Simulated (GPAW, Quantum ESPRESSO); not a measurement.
The F K edge of atom 2 in CaF2 (Fluorite, Fm-3m), with 4 Ca at 2.37 Å (tetrahedral, site symmetry -43m), was computed in 2 ways: full core hole (charged cell) and no core hole. Program and functional: Quantum ESPRESSO XSpectra, PBE, Lorentzian half width 0.3 eV up to 4 eV, rising linearly to 2.5 eV at 25 eV; cells of 3 and 12 atoms (the run without a hole in the smaller).

Each run is counted from its own lowest empty level or Fermi level and scaled to a mean of 1 over its first 20 eV. (XSpectra's own axis starts at xe0, in the gap; it has been shifted.)

```tsv
E (eV)	run 1	run 2
-2.0	0.05	0.04
-1.0	0.08	0.07
0.0	0.18	0.16
1.0	1.13	1.03
2.0	1.35	0.99
3.0	1.71	1.43
4.0	1.38	1.66
5.0	0.80	0.92
6.0	0.81	0.81
7.0	1.15	1.01
8.0	1.18	1.10
9.0	1.07	1.12
10.0	1.08	1.19
11.0	0.99	1.12
12.0	0.88	0.99
13.0	0.84	0.90
14.0	0.82	0.88
15.0	0.82	0.88
16.0	0.82	0.89
17.0	0.84	0.90
18.0	0.83	0.88
19.0	0.76	0.81
20.0	0.69	0.73
21.0	0.64	0.65
22.0	0.62	0.59
23.0	0.63	0.57
24.0	0.68	0.58
25.0	0.76	0.62
26.0	0.84	0.67
27.0	0.91	0.73
28.0	0.94	0.80
29.0	0.94	0.84
30.0	0.90	0.85
31.0	0.85	0.84
32.0	0.80	0.84
```

Which run is which?

Run 1: full core hole (charged cell) (area from −2 to 6 eV 7.3, main maxima 1.4 eV (2.09), 3.4 eV (1.96) and 7.4 eV (1.24)). Run 2: no core hole (area from −2 to 6 eV 6.7, main maxima 1.3 eV (1.30), 3.6 eV (1.88) and 10.1 eV (1.19)). With each curve scaled to its own mean, the area from −2 to 6 eV with the hole is 7.3 against 6.7, and the centre of weight from −1 to 20 eV moves by -0.5 eV (first and strongest maxima below 20 eV: 1.3 eV (1.30), 3.6 eV (1.88) and 10.1 eV (1.19) without the hole, 1.4 eV (2.09), 3.4 eV (1.96) and 7.4 eV (1.24) with it); the shape changes all the same, by 17 % r.m.s.

Wall times in the study that this comes from, which may hold more runs than are used here (PBE, CaF2, cutoff 57 Ry), on shared hosts:

| program | run | atoms | k-mesh | core hole | hardware | wall time |
| --- | --- | --- | --- | --- | --- | --- |
| Quantum ESPRESSO's pw.x | SCF | 3 | 8×8×8 | – | 4 MPI ranks of Arm Neoverse V2 | 8.1 s |
| Quantum ESPRESSO's xspectra.x | a stored spectrum broadened anew | 3 | 7×7×7 | – | 1 thread of Arm Neoverse V2 | 3.3 s |
| Quantum ESPRESSO's pw.x | SCF | 12 | 4×4×4 | FCH | 4 MPI ranks of Arm Neoverse V2 | 41 s |
| Quantum ESPRESSO's xspectra.x | a stored spectrum broadened anew | 12 | 4×4×4 | FCH | 1 thread of Arm Neoverse V2 | 1.1 s |

Each time is that of one step. Some steps read the files of earlier runs, which need not all be listed here.

[Banner, clock and machine lines of the logs are left out without a mark of their own.]

[Logs are printed without paths, hosts, clocks, repeated set-up lines and the standing remarks that a program may print on its own settings, such as how far it seeks lower states.]

[Hosts, paths, dates, database ids (printed as entryN), source tags and the programs' standing remarks are cut or masked in the printed files.]

[Lists of maxima count a maximum above −3 eV only where it reaches 4 % of the highest in the window and stands out from its surroundings by 2 % of it (1.5 % where it reaches 55 %); shoulders and weaker maxima are passed over, and of the rest the first, up to two pre-edge ones and the few strongest are named.]

[This study's Quantum ESPRESSO runs used version 7.5.]
